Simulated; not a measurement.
# Screening in SnS2 (P6_3mc)

Wanted: ε∞ of SnS2 (P6_3mc) from perturbation theory, a sum over states and the RPA step of G0W0, with cost.

Calculated with an electronic-structure code; linear response on LDA, plane waves, PAW.

## Step 1: Starting point

The structure is hexagonal, space group P6_3mc (No. 186). The conventional cell has a = 3.676 Å, b = 3.676 Å, c = 12.339 Å, α = 90.00°, β = 90.00°, γ = 120.00°. Nearest to Sn lie 6 S at 2.58 Å. Nearest to S lie 3 Sn at 2.58 Å. Nearest to S lie 3 Sn at 2.58 Å. Farther neighbours and most contacts between anions are not listed.

Coordinates:

```cif
data_structure
_symmetry_space_group_name_H-M 'P 1'
_symmetry_Int_Tables_number 1
_cell_length_a 3.6758
_cell_length_b 3.6758
_cell_length_c 12.3389
_cell_angle_alpha 90.000
_cell_angle_beta 90.000
_cell_angle_gamma 120.000
_cell_volume 144.39
loop_
_atom_site_label
_atom_site_type_symbol
_atom_site_fract_x
_atom_site_fract_y
_atom_site_fract_z
_atom_site_occupancy
Sn1 Sn 0.33333 0.66667 0.62501 1
Sn2 Sn 0.66667 0.33333 0.12501 1
S3 S 0.66667 0.33333 0.74340 1
S4 S 0.33333 0.66667 0.24340 1
S5 S 0.00000 0.00000 0.00659 1
S6 S 0.00000 0.00000 0.50659 1
```

The cell and positions are those that the Materials Project relaxed with its own functionals (PBE, PBE+U or r2SCAN), kept fixed. This is not the form that SnS2 usually takes at ambient conditions.

## Step 2: Response to a homogeneous field

The response to a uniform field gives ε∞, a yardstick for the screening that GW builds on its mesh.

This step: dielectric response by perturbation theory, LDA, plane waves, PAW; PAW set soft_1.

input.yaml

```yaml
crystal:
  lattice:
    - [3.6758468805, 0.0, 0.0]
    - [-1.8379234402, 3.1833767789, 0.0]
    - [0.0, 0.0, 12.33894862]
  atoms:
    - { symbol: Sn, position: [0.33333333, 0.66666667, 0.62501007] }
    - { symbol: Sn, position: [0.66666667, 0.33333333, 0.12501007] }
    - { symbol: S, position: [0.66666667, 0.33333333, 0.74340412] }
    - { symbol: S, position: [0.33333333, 0.66666667, 0.24340412] }
    - { symbol: S, position: [0.0, 0.0, 0.00658781] }
    - { symbol: S, position: [0.0, 0.0, 0.50658781] }
kpoints:
  mp_grid: { grid: [6, 6, 2] }
hamiltonian:
  xc: lda
  pseudopotentials: { kind: paw, paw: { folder: soft_1 }, xc_functional: pbe }
scf:
  occupations: { method: fixed }
dielectric: {}
```

Run with:

```sh
dft run input.yaml --threads 4 --pin off --max-ram 138240MiB --backend cuda --events-out ev --progress --plain --runs-dir out --devices 1 --max-vram 26GiB
```

Numbers of over 12 decimals in the logs are rounded to 6 here.

Output:

```text
GPUs: using 1 of 1 available (devices: 1).
Engine: dft, x86_64-unknown-linux-gnu
Pseudopotentials: kind: paw
Pseudopotential: Sn, paw, valence charge 14, recommended cutoff 420 eV (normal), soft_1/Sn.paw
Pseudopotential: S, paw, valence charge 6, recommended cutoff 420 eV (normal), soft_1/S.paw
Functional definition: SPW92
  exchange = slater_x
  correlation = pw_c
device memory: the entry about to start is reckoned to put 1.6 GiB on a device that reports 26.9 GiB free (of which the cap on the GPU budget leaves the run 26.0 GiB)
GPU FFT provider: cuFFT
GPU libraries: cuBLAS 13.8.2, cuFFT 12.4.0, cuSOLVER 12.3.4
Crystal: 6 atoms, lattice volume = 144.386 Å³
Basis set: ecut = 420 eV, 2837 PW (Γ), exchange–correlation on 50×50×180 points (8 copies of the dense FFT grid, shifted against one another)
Bands: 32, of which v1, the nominal top of the filled ones, is band 26 counted from 1 (25 counted from 0)
Symmetry: 12 space group operations
k-points: 26 of 72 (irreducible under 2 space group operations, time reversal used)
Non-local potential: Sn, projectors of the file, l = 0: 2, l = 1: 2, l = 2: 2, l = 3: 1
Non-local potential: S, projectors of the file, l = 0: 2, l = 1: 2, l = 2: 1
PAW form: soft (Blöchl's): semilocal exchange-correlation on the pseudo side does not see the compensation charge
PAW frozen core: Sn, regenerated for the run's functional, and the local potential with it (the file was generated under x = pbe(κ = 0.804, μ = 0.219515), c = pbe(β = 0.066725))
PAW frozen core: S, regenerated for the run's functional, and the local potential with it (the file was generated under x = pbe(κ = 0.804, μ = 0.219515), c = pbe(β = 0.066725))
PAW one-centre angular grid: Sn, 590 points (default); XC on 64 Gauss nodes
PAW one-centre angular grid: S, 110 points (default); XC on 64 Gauss nodes
Initial density: superposition of atomic densities (chi_scale 0.1, normalization cell, long waves kept (reshape's long-wave potential 0.10 eV rms))
Initial wavefunctions: pseudopotential atomic-orbital guess
GPU buffer pool allocated for 56250 grid points (all kernels)
GPU transforms: local potential and band sums: pruned to the plane-wave sphere, on 25×25×90
Functional: x = slater, c = lda
SCF iter   1: F=—  HF=-15240.136561 eV  |F-HF|=—  |Δ(HF+E_count)|=         —  Δρ=2.89e-2  dr2=1.66e0  ethr=3.10e-3  ⟨swp⟩=5.0  Hψ=3481  notcnv=0  defer=104
preconditioner: auto → Resta (q_TF=auto, 2.301 Å⁻¹)  ε∞=3.1  [insulator: Δε(μ)=1.400 eV  Ē_g=15.520 eV  n_scr=38 (ndim 8)  ℏωp=22.3 eV  f_vac=0.025  ε∞_Penn≈3.1]
SCF iter   2: F=—  HF=-15239.693580 eV  |F-HF|=—  |Δ(HF+E_count)|=   4.43e-1  Δρ=1.45e-2  dr2=3.19e-1  ethr=3.10e-3  ⟨swp⟩=2.2  Hψ=1146  notcnv=0  defer=104
SCF iter   3: F=—  HF=-15239.623083 eV  |F-HF|=—  |Δ(HF+E_count)|=   7.05e-2  Δρ=3.05e-3  dr2=1.20e-2  ethr=6.14e-4  ⟨swp⟩=2.7  Hψ=1176  notcnv=0  defer=104
SCF iter   4: F=—  HF=-15239.622457 eV  |F-HF|=—  |Δ(HF+E_count)|=   6.27e-4  Δρ=1.01e-3  dr2=2.60e-3  ethr=2.30e-5  ⟨swp⟩=3.9  Hψ=1909  notcnv=0  defer=104
SCF iter   5: F=—  HF=-15239.621441 eV  |F-HF|=—  |Δ(HF+E_count)|=   1.02e-3  Δρ=3.12e-4  dr2=3.13e-4  ethr=5.01e-6  ⟨swp⟩=2.5  Hψ=1483  notcnv=0  defer=104
SCF iter   6: F=—  HF=-15239.621455 eV  |F-HF|=—  |Δ(HF+E_count)|=   1.39e-5  Δρ=2.05e-4  dr2=1.46e-4  ethr=6.02e-7  ⟨swp⟩=2.7  Hψ=1443  notcnv=0  defer=104
SCF iter   7: F=—  HF=-15239.621402 eV  |F-HF|=—  |Δ(HF+E_count)|=   5.23e-5  Δρ=9.77e-5  dr2=2.84e-5  ethr=2.80e-7  ⟨swp⟩=2.0  Hψ=961  notcnv=0  defer=87
SCF iter   8: F=—  HF=-15239.621397 eV  |F-HF|=—  |Δ(HF+E_count)|=   5.69e-6  Δρ=1.67e-5  dr2=8.92e-7  ethr=5.47e-8  ⟨swp⟩=2.1  Hψ=1089  notcnv=0  defer=68
SCF iter   9: F=—  HF=-15239.621467 eV  |F-HF|=—  |Δ(HF+E_count)|=   6.99e-5  Δρ=4.11e-6  dr2=6.32e-8  ethr=1.72e-9  ⟨swp⟩=3.0  Hψ=1295  notcnv=0  defer=59
SCF iter  10: F=—  HF=-15239.621467 eV  |F-HF|=—  |Δ(HF+E_count)|=   5.15e-9  Δρ=9.17e-7  dr2=1.56e-9  ethr=1.22e-10  ⟨swp⟩=2.5  Hψ=1195  notcnv=0  defer=59
SCF iter  11: F=-15239.621467 eV  HF=-15239.621467 eV  |F-HF|=1.82e-11  |Δ(HF+E_count)|=  5.57e-10  Δρ=1.68e-7  dr2=5.45e-11  ethr=1.00e-12  ⟨swp⟩=10.7  Hψ=4187  notcnv=0
SCF 1 converged in 11 iterations: F = -15239.621467 eV  dr2 = 5.45e-11
  greatest PAW one-centre occupation: 0.994 electrons in one spin orbital (limit 2), on the Sn atom at site 1 (counted from 0), in its partial waves of l = 2
the response reads at least the filled bands of the reference SCF and the lowest empty band at each k-point, and that SCF's band table does not vouch for those bands. The notice of the band table in this run's record says why
device memory: the entry about to start is reckoned to put 0.1 GiB (of the 0.1 GiB reckoned in all, the device holds 0.1 GiB already) on a device that reports 24.8 GiB free
device memory: the entry about to start is reckoned to put 1.8 GiB (of the 1.9 GiB reckoned in all, the device holds 0.1 GiB already) on a device that reports 24.8 GiB free
DFPT response loops at Γ: preconditioner auto → Resta (q_TF=auto, 2.301 Å⁻¹)  ε∞=7.0 (no band partly filled); β = 1.00, the filter's whole step (`scf.mixing.beta` (0.50) is not read by the response loops at its default; to damp them type it under 1.00, their step now; it binds the ground state too); Broyden in place of MSR1
── the response to a field inside a basis, on 12×12×4 k-points: an SCF that follows is theirs, and a resumed run solves both again ──
device memory: the entry about to start is reckoned to put 0.6 GiB on a device that reports 26.7 GiB free (of which the cap on the GPU budget leaves the run 25.9 GiB)
GPU FFT provider: cuFFT
GPU libraries: cuBLAS 13.8.2, cuFFT 12.4.0, cuSOLVER 12.3.4
Bands: 27, of which v1, the nominal top of the filled ones, is band 26 counted from 1 (25 counted from 0)
k-points: 84 of 576 (irreducible under 4 space group operations, time reversal used)
Initial density: handed on by an earlier stage of this run
Initial wavefunctions: pseudopotential atomic-orbital guess (no wavefunctions were taken with the density)
GPU buffer pool allocated for 56250 grid points (all kernels)
GPU transforms: band sums: pruned to the plane-wave sphere, on 25×25×90
Eigensolver: Dense (84 Hₖ)
SCF iter   1: F=—  HF=-15239.533333 eV  |F-HF|=—  |Δ(HF+E_count)|=         —  Δρ=3.05e-4  dr2=8.65e-5  ethr=1.00e-1
preconditioner: auto → Resta (q_TF=auto, 2.301 Å⁻¹)  ε∞=3.9  [insulator: Δε(μ)=1.287 eV  Ē_g=13.168 eV  n_scr=38 (ndim 8)  ℏωp=22.3 eV  f_vac=0.040  ε∞_Penn≈3.9]
SCF iter   2: F=—  HF=-15239.533325 eV  |F-HF|=—  |Δ(HF+E_count)|=   7.18e-6  Δρ=1.68e-4  dr2=2.46e-5  ethr=1.66e-7
SCF iter   3: F=—  HF=-15239.533325 eV  |F-HF|=—  |Δ(HF+E_count)|=   2.57e-7  Δρ=2.86e-5  dr2=1.48e-6  ethr=4.73e-8
SCF iter   4: F=-15239.533325 eV  HF=-15239.533325 eV  |F-HF|=2.86e-8  |Δ(HF+E_count)|=   1.52e-7  Δρ=6.81e-6  dr2=6.51e-8  ethr=2.85e-9
SCF 1 converged in 4 iterations: F = -15239.533325 eV  dr2 = 6.51e-8
device memory: the entry about to start is reckoned to put 0.1 GiB (of the 0.4 GiB reckoned in all, the device holds 0.3 GiB already) on a device that reports 26.2 GiB free (of which the cap on the GPU budget leaves the run 25.8 GiB)
device memory: the entry about to start is reckoned to put 3.3 GiB on a device that reports 24.4 GiB free
DFPT response loops at Γ: preconditioner auto → Resta (q_TF=auto, 2.301 Å⁻¹)  ε∞=6.8 (no band partly filled); β = 1.00, the filter's whole step (`scf.mixing.beta` (0.50) is not read by the response loops at its default; to damp them type it under 1.00, their step now; it binds the ground state too); Broyden in place of MSR1
SCF converged after 11 iterations
Free energy (F): -15239.621467 eV
Harris-Foulkes:  -15239.621467 eV  (|F-HF|=1.82e-11)
Internal energy: -15239.621467 eV  (E = F + TS)
E sigma→0 (E₀):  -15239.621467 eV
Fermi energy:    5.398163 eV
--- Per-component energies (eV) ---
  E_band       = -286.924683
  E_kinetic    = 760.996439
  E_local      = -3855.932569  (includes V_loc(G=0)·N_el)
  E_nonlocal   = 442.165428
  E_hartree    = 1777.590937
  E_xc         = -600.141566
  E_vxc        = -491.024380  (∫ρ·V_xc dr)
  E_paw        = -10762.749999  (= ΣΔE_a)
  E_vpaw       = -698.311720  (= ΣTr[D̂ρ^β])
  E_aug_tail   = 0.000556  (compensation charges beyond the density's cutoff)
  E_ewald      = -3003.013266
  E_core_change = 1.462573  (= ΣΔE_core)
  E_smearing   = -0.000000  (= −TS)
  E_closure    = -0.000000  (closes the sum)
  Σ components = -15239.621467   (vs F -15239.621467, Δ=0.00e0)
--- Band table (eV; the first three rows and the last of 26) ---
  k-point 0: bands = [... 22 lower, 5.1897, 5.2649, 5.2649, 5.3484, 7.1626, 8.1825, 8.9065, 8.9878, ... 2 higher]
  k-point 1: bands = [... 22 lower, 5.2300, 5.2300, 5.2300, 5.2300, 7.7708, 7.7708, 8.9464, 8.9464, ... 2 higher]
  k-point 2: bands = [... 22 lower, 4.3551, 5.2677, 5.3497, 5.3928, 8.1045, 8.2239, 9.7028, 10.0125, ... 2 higher]
  k-point 25: bands = [... 22 lower, 4.4219, 4.4219, 5.0894, 5.0894, 7.7112, 7.7112, 10.8693, 10.8693, ... 2 higher]
--- Dielectric response (ions clamped): 3 representative field directions + reference, inside a basis on a mesh of 576 k-points (Σ response iterations 18) ---
  ε∞ (high-frequency dielectric tensor):
        8.399098     0.000000     0.000000
        0.000000     8.399098    -0.000000
        0.000000    -0.000000     5.177203
  Born effective charges Z* (e; rows j = field, columns β = displacement):
    site 0:
         4.90061    0.00000    0.00000
         0.00000    4.90061    0.00000
        -0.00000    0.00000    1.50791
    site 1:
         4.90061    0.00000    0.00000
         0.00000    4.90061   -0.00000
         0.00000   -0.00000    1.50791
    site 2:
        -2.46006   -0.00000    0.00000
        -0.00000   -2.46006   -0.00000
         0.00000   -0.00000   -0.74142
    site 3:
        -2.46006   -0.00000   -0.00000
         0.00000   -2.46006    0.00000
        -0.00000    0.00000   -0.74142
    site 4:
        -2.44054   -0.00000   -0.00000
        -0.00000   -2.44054    0.00000
        -0.00000    0.00000   -0.76648
    site 5:
        -2.44054   -0.00000    0.00000
        -0.00000   -2.44054   -0.00000
        -0.00000   -0.00000   -0.76648
  Z* charge neutrality: 1.431e-2 e pre-enforcement
  solved inside a basis spanned on kpoints, on 12×12×4 k-points, its susceptibility summed on 18×18×6: ε∞ is read to err by 4.6e-2, Z* by 2.4e-2 e (field_mesh: kpoints solves on kpoints); Z* is corrected for what the basis lacks
```

Run time: 43 s. Hardware: 1 × NVIDIA H100 80GB HBM3 (shared by 3 runs) with 4 threads of AMD EPYC 7R13 (Zen 3), shared host; peak memory 2.5 GiB.

This step gave:

```yaml
stated_error_of_eps_infinity: 0.046
```

One over ε∞ averages 0.14, under the quarter of exact exchange in PBE0, which by this rule of thumb may open the gap too far.

High-frequency dielectric tensor:

```
8.40 0.00 0.00
0.00 8.40 0.00
0.00 0.00 5.18
```

Born effective charge (e), principal values of the symmetric part by kind of site:

| atom | atoms with these values | low | middle | high | mean |
| --- | --- | --- | --- | --- | --- |
| Sn1 | 2 | 1.51 | 4.90 | 4.90 | 3.77 |
| S3 | 2 | -2.46 | -2.46 | -0.74 | -1.89 |
| S5 | 2 | -2.44 | -2.44 | -0.77 | -1.88 |

In full for S5:

```
-2.44  0.00  0.00
 0.00 -2.44  0.00
 0.00  0.00 -0.77
```

## Step 3: Independent-particle spectrum

The independent-particle spectrum shows where the oscillator strength lies, before excitons and local fields.

This step: independent-particle optics on LDA, plane waves, PAW; PAW set soft_1.

input.yaml: that of step 2 with these lines changed.

```diff
@@ -13,3 +13,3 @@
 kpoints:
-  mp_grid: { grid: [6, 6, 2] }
+  mp_grid: { grid: [12, 12, 2] }
 hamiltonian:
@@ -19,2 +19,4 @@
   occupations: { method: fixed }
-dielectric: {}
+  n_extra_bands: 98
+output:
+  optics: { e_range: [0, 25], de: 0.1, sigma: 0.2 }
```

Output:

```text
[...]
GPUs: using 1 of 1 available (devices: 1).
[...]
GPU FFT provider: cuFFT
GPU libraries: cuBLAS 13.8.2, cuFFT 12.4.0, cuSOLVER 12.3.4
Crystal: 6 atoms, lattice volume = 144.386 Å³
Basis set: ecut = 420 eV, 2837 PW (Γ)
Bands: 124, of which v1, the nominal top of the filled ones, is band 26 counted from 1 (25 counted from 0)
Symmetry: 12 space group operations
[...]
k-points: 38 of 288
[...]
GPU buffer pool allocated for 56250 grid points (all kernels)
[...]
SCF iter   1: F=—  HF=-15240.147153 eV  |F-HF|=—  |Δ(HF+E_count)|=         —  Δρ=2.88e-2  dr2=1.65e0  ethr=3.10e-3  ⟨swp⟩=4.1  Hψ=16583  notcnv=0  defer=3647
[...]
SCF iter  11: F=-15239.634789 eV  HF=-15239.634789 eV  |F-HF|=1.82e-12  |Δ(HF+E_count)|=  1.82e-12  Δρ=2.14e-8  dr2=1.19e-12  ethr=1.00e-12  ⟨swp⟩=18.3  Hψ=45508  notcnv=0
SCF 1 converged in 11 iterations: F = -15239.634789 eV  dr2 = 1.19e-12
[...]
Optics k sum: 0 of 38 k-points
Optics k sum: 2 of 38 k-points
[...]
Optics k sum: 38 of 38 k-points
[...]
SCF converged after 11 iterations
Free energy (F): -15239.634789 eV
[...]
Internal energy: -15239.634789 eV  (E = F + TS)
E sigma→0 (E₀):  -15239.634789 eV
Fermi energy:    5.397007 eV
[...]
--- Band table (eV; the first three rows and the last of 38) ---
  k-point 0: bands = [... 22 lower, 5.1868, 5.2620, 5.2620, 5.3460, 7.1614, 8.1811, 8.9060, 8.9873, ... 94 higher]
  k-point 1: bands = [... 22 lower, 5.2271, 5.2271, 5.2271, 5.2271, 7.7694, 7.7694, 8.9459, 8.9459, ... 94 higher]
  k-point 2: bands = [... 22 lower, 4.9475, 5.2548, 5.3450, 5.3504, 7.6276, 8.3051, 9.3245, 9.3954, ... 94 higher]
  k-point 37: bands = [... 22 lower, 4.7209, 4.7209, 4.7226, 4.7226, 7.9292, 7.9292, 11.4093, 11.4093, ... 94 higher]
```

It took 32 s on 1 × NVIDIA H100 80GB HBM3 (shared by 3 runs) with 4 threads; peak memory 2.1 GiB; 69 s of CPU time.

Numbers from this step:

```yaml
eps_infinity_without_local_fields_xx_yy_zz: 9.081, 9.081, 7.820
electrons_in_the_f_sum_xx_yy_zz: 44.52, 44.52, 44.46
bands_in_the_explicit_sum_the_static_value_is_completed_to_all_bands: 124
```

The sum gives ε∞ = 9.08 and 7.82 without local fields.

The ε₂ has structure finer than the step of the table below, so its rows give means over 1 eV, whole bins alone (the curve runs from 0 to 25 eV). Peaks (eV: height): xx=yy 4.0: 18.8, 5.0: 15.5; zz 6.3: 16.3.

Independent particles, no local fields, Gaussian width 0.2 eV. The ε₂ by photon energy; means over each step:

| photon energy (eV) | xx=yy | zz |
| --- | --- | --- |
| 1 | 0.00949 | 0.00348 |
| 2 | 1.38 | 2.53 |
| 3 | 4.36 | 3.70 |
| 4 | 13.8 | 4.33 |
| 5 | 14.4 | 7.36 |
| 6 | 9.85 | 14.4 |
| 7 | 5.93 | 9.71 |
| 8 | 3.17 | 3.69 |
| 9 | 3.92 | 3.97 |
| 10 | 2.73 | 3.38 |
| 11 | 1.55 | 1.73 |
| 12 | 1.11 | 1.31 |
| 13 | 1.03 | 0.911 |
| 14 | 0.702 | 0.630 |
| 15 | 0.479 | 0.443 |
| 16 | 0.332 | 0.366 |
| 17 | 0.285 | 0.345 |
| 18 | 0.229 | 0.281 |
| 19 | 0.186 | 0.210 |
| 20 | 0.137 | 0.142 |
| 21 | 0.115 | 0.107 |
| 22 | 0.0804 | 0.0867 |
| 23 | 0.0885 | 0.0852 |
| 24 | 0.0576 | 0.0788 |

(Part 1 of 2 ends here.)

[Paths, hosts, dates, memory and timing lines, banners, echoed tables and standing remarks are left out of the program output.]

[Logs are printed without paths, hosts, clocks, repeated set-up lines and the standing remarks that a program may print on its own settings, such as how far it seeks lower states.]

[Runs of the session that timed out or met a known fault of the program may be left out.]

[Cells called generated may have been cut or substituted from an entry of the Crystallography Open Database or the Materials Project.]

[Hosts, paths, dates, database ids (printed as entryN), source tags and the programs' standing remarks are cut or masked in the printed files.]
